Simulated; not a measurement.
# SnCl4 (model structure): what the settings do to the optical spectrum

How far do the settings move the optical read-outs of SnCl4 (model structure)? The cell was made here by substitution or stacking, whether or not such a phase is known.

Calculated with an electronic-structure code; DFT, PBE, plane-wave PAW, default files, scalar-relativistic, independent-particle optical response without local fields.

Report form: the programs' logs are mostly left out.

### 1. Set-up

The cell holds 5 atoms: 1 Sn and 4 Cl. Cell: a = 5.838 Å, b = 8.256 Å, c = 34.636 Å, α = 90.0°, β = 90.0°, γ = 45.0°. All F replaced by Cl in a single layer of SnF4. Vacuum lies along c. The height across the vacuum is the one that the program set for its solve, not the one typed.

### 2. Relaxation

The structure was built or cut out here, so it is relaxed before any spectrum is computed.

This step: DFT, PBE, plane-wave PAW, default files, scalar-relativistic, relaxation.

Contents of input.yaml:

```yaml
crystal:
  lattice:
    - [5.83773842, 0.0, 0.0]
    - [5.83773842, 5.83773842, 0.0]
    - [0.0, 0.0, 19.75882]
  atoms:
    - { symbol: Sn, position: [0.0, 0.0, 0.5] }
    - { symbol: Cl, position: [0.5, 0.5, 0.5] }
    - { symbol: Cl, position: [0.5, 0.0, 0.5] }
    - { symbol: Cl, position: [0.0, 0.0, 0.637104] }
    - { symbol: Cl, position: [0.0, 0.0, 0.362896] }
  periodic: [true, true, false]
kpoints:
  mp_grid: { grid: [7, 7, 1] }
scf:
  occupations: { method: fermi_dirac, width: 0.05 }
hamiltonian:
  xc: pbe
  pseudopotentials: { kind: paw }
output:
  forces: true
  stress: true
relax:
  f_tol: 0.02
  max_steps: 50
  cell: {}
```

On the command line:

```console
> dft run input.yaml --threads 4 --pin off --max-ram 8192MiB --backend cpu --events-out ev --progress --plain --runs-dir out
```

It took 35 s on 4 threads of Intel Xeon Platinum 8488C (Sapphire Rapids), shared host; peak memory 1.6 GiB.

With the open boundary the program solves in a cell lengthened to 34.6 Å along the normal; volumes below are of that cell.

Relaxation path:

```
step  energy less that of the first step (eV)  largest force component (eV/Å)  volume (Å³)
   1                                   0.0000                          1.8739      1180.37
   2                                  -0.8535                          1.6178      1151.43
   3                                  -1.3538                          0.1584      1132.43
   4                                  -1.7970                          0.3785      1022.53
   5                                  -1.9603                          0.3158       917.89
   6                                  -1.9714                          0.0265       924.69
   7                                  -1.9719                          0.0085       930.57
  8*                                  -1.9692                          0.0065       930.57
```

Relaxation steps marked * repeat the geometry before them on a plane-wave basis chosen anew for their cell, so energy and pressure can jump there.

The run keeps the 16 symmetry operations that it works with, so distortions that break them were not tested.

```
cell as run  before  after   change
      a (Å)   5.838  5.183  -11.2 %
      b (Å)   8.256  7.330  -11.2 %
```

The atoms that moved most (Å, along periodic axes as changes of fractional coordinates times the final cell, across vacuum about the mean position):

```
atom     dx     dy      dz  length
 Cl4  0.000  0.000  -0.380   0.380
 Cl5  0.000  0.000   0.380   0.380
```

The relaxed structure:

```xyz
5
Lattice="5.1834 0.0000 0.0000 5.1834 5.1834 0.0000 0.0000 0.0000 34.6361" Properties=species:S:1:pos:R:3
Sn    0.0000    0.0000    9.8794
Cl    5.1834    2.5917    9.8794
Cl    2.5917    0.0000    9.8794
Cl    0.0000    0.0000   12.2085
Cl    0.0000    0.0000    7.5504
```

The relaxation ends with a largest force component of 0.0065 eV/Å.

### 3. Spectrum

With the density converged, the vertical transitions are summed over the zone.

This step: DFT, PBE, plane-wave PAW, default files, scalar-relativistic, independent-particle optical response without local fields.

Contents of input.yaml:

```yaml
crystal:
  lattice:
    - [5.1833612505, 0.0, 0.0]
    - [5.1833612505, 5.1833612505, 0.0]
    - [0.0, 0.0, 19.66]
  atoms:
    - { symbol: Sn, position: [0.0, 0.0, 0.5] }
    - { symbol: Cl, position: [0.5, 0.5, 0.5] }
    - { symbol: Cl, position: [0.5, 0.0, 0.5] }
    - { symbol: Cl, position: [0.0, 0.0, 0.6184668814] }
    - { symbol: Cl, position: [0.0, 0.0, 0.3815331186] }
kpoints:
  mp_grid: { grid: [7, 7, 1] }
scf:
  occupations: { method: fixed }
hamiltonian:
  xc: pbe
  pseudopotentials: { kind: paw }
output:
  optics:
    e_range: [0, 12]
    de: 0.05
    sigma: 0.1
    nscf_kmesh: { grid: [10, 10, 1] }
    bands: { spectra_wanted_up_to: 12 }
```

It took 26 s on 4 threads; peak memory 1.8 GiB; 99 s of CPU time.

Numbers from this step:

```
static polarisability along x                         : 1.462 Å
onset (0.5 % absorbance, or the direct gap if higher) : 1.817 eV
strongest absorbance peak                             : 10.38 eV
peak absorbance                                       : 13.80 %
least direct gap on the mesh                          : 1.811 eV
bands summed                                          : 70
spectra valid up to                                   : 16.00 eV
program's estimate of the k-sum error in Im epsilon   : 0.14 %
electrons in the f-sum                                : 24.42
```

The absorbance of the free sheet, E ∥ x or y has structure finer than the step of the table below, so its rows give means over 0.5 eV, whole bins alone (the curve runs from 0 to 12 eV). Peaks (eV: height): 4.25: 6.96, 6.00: 8.21, 7.55: 7.32, 10.40: 13.8, 11.30: 9.22.

Table of absorbance of the free sheet, E ∥ x or y by photon energy; means over each step:

photon energy (eV), absorbance of the free sheet, E ∥ x or y (%) and a bar from the least value:
```
      1.0        0.0 
      1.5        0.0 
      2.0        1.1 ###
      2.5        1.2 ###
      3.0        1.1 ##
      3.5        0.7 ##
      4.0        2.1 #####
      4.5        4.0 #########
      5.0        2.9 #######
      5.5        6.0 ##############
      6.0        6.8 ################
      6.5        3.9 #########
      7.0        2.6 ######
      7.5        5.6 #############
      8.0        3.3 ########
      8.5        3.3 ########
      9.0        3.1 #######
      9.5        4.5 ##########
     10.0        9.2 #####################
     10.5       12.9 ##############################
     11.0        8.2 ###################
     11.5        8.3 ###################
```

### 4. Sum at the mesh points, 10×10×1

Without k·p interpolation the sum runs over the mesh points alone, as most programs do it; it is cheaper and noisier.

Edit input.yaml of step 3 so:

```diff
@@ -24,2 +24,3 @@
     nscf_kmesh: { grid: [10, 10, 1] }
+    kdotp_interpolation: "off"
     bands: { spectra_wanted_up_to: 12 }
```

Wall time 15 s (4 threads); peak memory 1.3 GiB.

Numbers from this step:

* spectra valid up to: 16.03 eV

The sum runs over mesh points 0.17 Å⁻¹ apart with no interpolation, so peaks are partly noise of the mesh and static values carry its error.

The absorbance of the free sheet has structure finer than the step of the table below, so its rows give means over 0.5 eV, whole bins alone (the curve runs from 0 to 12 eV). Peaks (eV: height): base run 4.25: 6.96, 6.00: 8.21, 7.55: 7.32, 10.40: 13.8, 11.30: 9.22; sum at the mesh points, 10×10×1 4.25: 7.69, 5.65: 7.33, 6.00: 8.15, 6.30: 6.91, 7.55: 6.79, 10.40: 14.9, 11.30: 9.97.

The runs together. Absorbance of the free sheet against photon energy; means over each step:

```
photon energy (eV)  base run (%)  sum at the mesh points, 10×10×1 (%)
               1.0             0                                    0
               1.5        0.0149                               0.0146
               2.0          1.11                                 1.12
               2.5          1.22                                 1.21
               3.0          1.06                                 1.06
               3.5         0.694                                0.695
               4.0          2.06                                 2.15
               4.5          4.04                                 3.96
               5.0          2.87                                 2.77
               5.5          5.97                                 6.42
               6.0          6.78                                 5.95
               6.5          3.86                                 4.04
               7.0          2.64                                 3.19
               7.5          5.57                                 5.27
               8.0          3.33                                 2.93
               8.5          3.30                                 3.97
               9.0          3.07                                 2.92
               9.5          4.53                                 4.29
              10.0          9.15                                 9.28
              10.5          12.9                                 13.0
              11.0          8.21                                 8.10
              11.5          8.29                                 8.39
```

The static polarisability stays at 1.46 Å and the least direct gap stays at 1.81 eV, in 58 % of the base run's time.

### 5. Functional PBEsol

Another local or semilocal functional on the same cell shows how much of the result is the choice of functional.

This step: DFT, PBEsol, plane-wave PAW, default files, scalar-relativistic, independent-particle optical response without local fields.

Edit input.yaml of step 4 so:

```diff
@@ -16,3 +16,3 @@
 hamiltonian:
-  xc: pbe
+  xc: pbesol
   pseudopotentials: { kind: paw }
@@ -24,3 +24,2 @@
     nscf_kmesh: { grid: [10, 10, 1] }
-    kdotp_interpolation: "off"
     bands: { spectra_wanted_up_to: 12 }
```

Run time: 27 s. Hardware: 4 threads; peak memory 1.7 GiB; 1.7 min of CPU time.

Read-outs, printed or worked out from the files:

- static polarisability along x: 1.508 Å
- onset (0.5 % absorbance, or the direct gap if higher): 1.773 eV
- strongest absorbance peak: 10.20 eV
- peak absorbance: 14.60 %
- least direct gap on the mesh: 1.773 eV
- spectra valid up to: 15.98 eV
- electrons in the f-sum: 24.53

The absorbance of the free sheet has structure finer than the step of the table below, so its rows give means over 0.5 eV, whole bins alone (the curve runs from 0 to 12 eV). Peaks (eV: height): base run 4.25: 6.96, 6.00: 8.21, 7.55: 7.32, 10.40: 13.8, 11.30: 9.22; functional PBEsol 4.25: 7.16, 5.90: 8.27, 7.55: 6.77, 10.20: 14.6, 11.30: 9.27.

The runs together. The absorbance of the free sheet by photon energy; means over each step:

```
photon energy (eV)  base run (%)  functional PBEsol (%)
               1.0             0                      0
               1.5        0.0149                 0.0369
               2.0          1.11                   1.24
               2.5          1.22                   1.24
               3.0          1.06                   1.09
               3.5         0.694                  0.686
               4.0          2.06                   2.49
               4.5          4.04                   3.79
               5.0          2.87                   3.39
               5.5          5.97                   6.49
               6.0          6.78                   6.50
               6.5          3.86                   3.57
               7.0          2.64                   2.81
               7.5          5.57                   5.33
               8.0          3.33                   3.32
               8.5          3.30                   3.47
               9.0          3.07                   2.71
               9.5          4.53                   4.40
              10.0          9.15                   10.7
              10.5          12.9                   12.4
              11.0          8.21                   7.97
              11.5          8.29                   8.26
```

The static polarisability goes from 1.46 to 1.51 Å, the least direct gap goes from 1.81 to 1.77 eV, the onset goes from 1.82 to 1.77 eV and the strongest peak goes from 10.4 to 10.2 eV, at about the same cost.

### 6. The ladder

Times are for 4 threads of Intel Xeon Platinum 8488C (Sapphire Rapids), shared host. The series side by side:

```
no.                                                run  static polarisability along x (Å)  least direct gap on the mesh (eV)  time  memory (GiB)
  1                                           spectrum                              1.462                              1.811  26 s           1.8
  2  sum at the mesh points, 10×10×1 (k not converged)                              1.462                              1.811  15 s           1.3
  3                                  functional PBEsol                              1.508                              1.773  27 s           1.7
```

### 7. Results

```yaml
static_polarisability_along_x: 1.46 Å
onset_0p5_absorbance_or_the_direct_gap_if_higher: 1.82 eV
strongest_absorbance_peak: 10.4 eV
peak_absorbance: 13.8 %
```

In words: The static polarisability moves most in “functional PBEsol” (+3 %). It changes by under 1 % in “sum at the mesh points, 10×10×1”. In the base run the highest peak of the absorbance is 13.8 % of normally incident light, at 10.38 eV (E ∥ x, up to 12 eV). Across the runs of step 6 the static polarisability along x runs from 1.46 Å (spectrum) to 1.51 Å (functional PBEsol), while the wall time spans a factor of 1.8. Excitons and phonon-assisted transitions are missing, and so are local fields; PBE gaps are as a rule too small, which pulls the onset down and the polarisability up. In the base run ε includes the program's bounded estimate of what the bands above those summed add. Spin-orbit coupling is left out although heavy atoms are present. In the base run the cell is 19.7 Å high, and the in-plane polarisability is (ε − 1) times that height over 4π; a run in another cell uses its own height.

[Logs are printed without paths, hosts, clocks, repeated set-up lines and the standing remarks that a program may print on its own settings, such as how far it seeks lower states.]

[Hosts, paths, dates, database ids (printed as entryN), source tags and the programs' standing remarks are cut or masked in the printed files.]
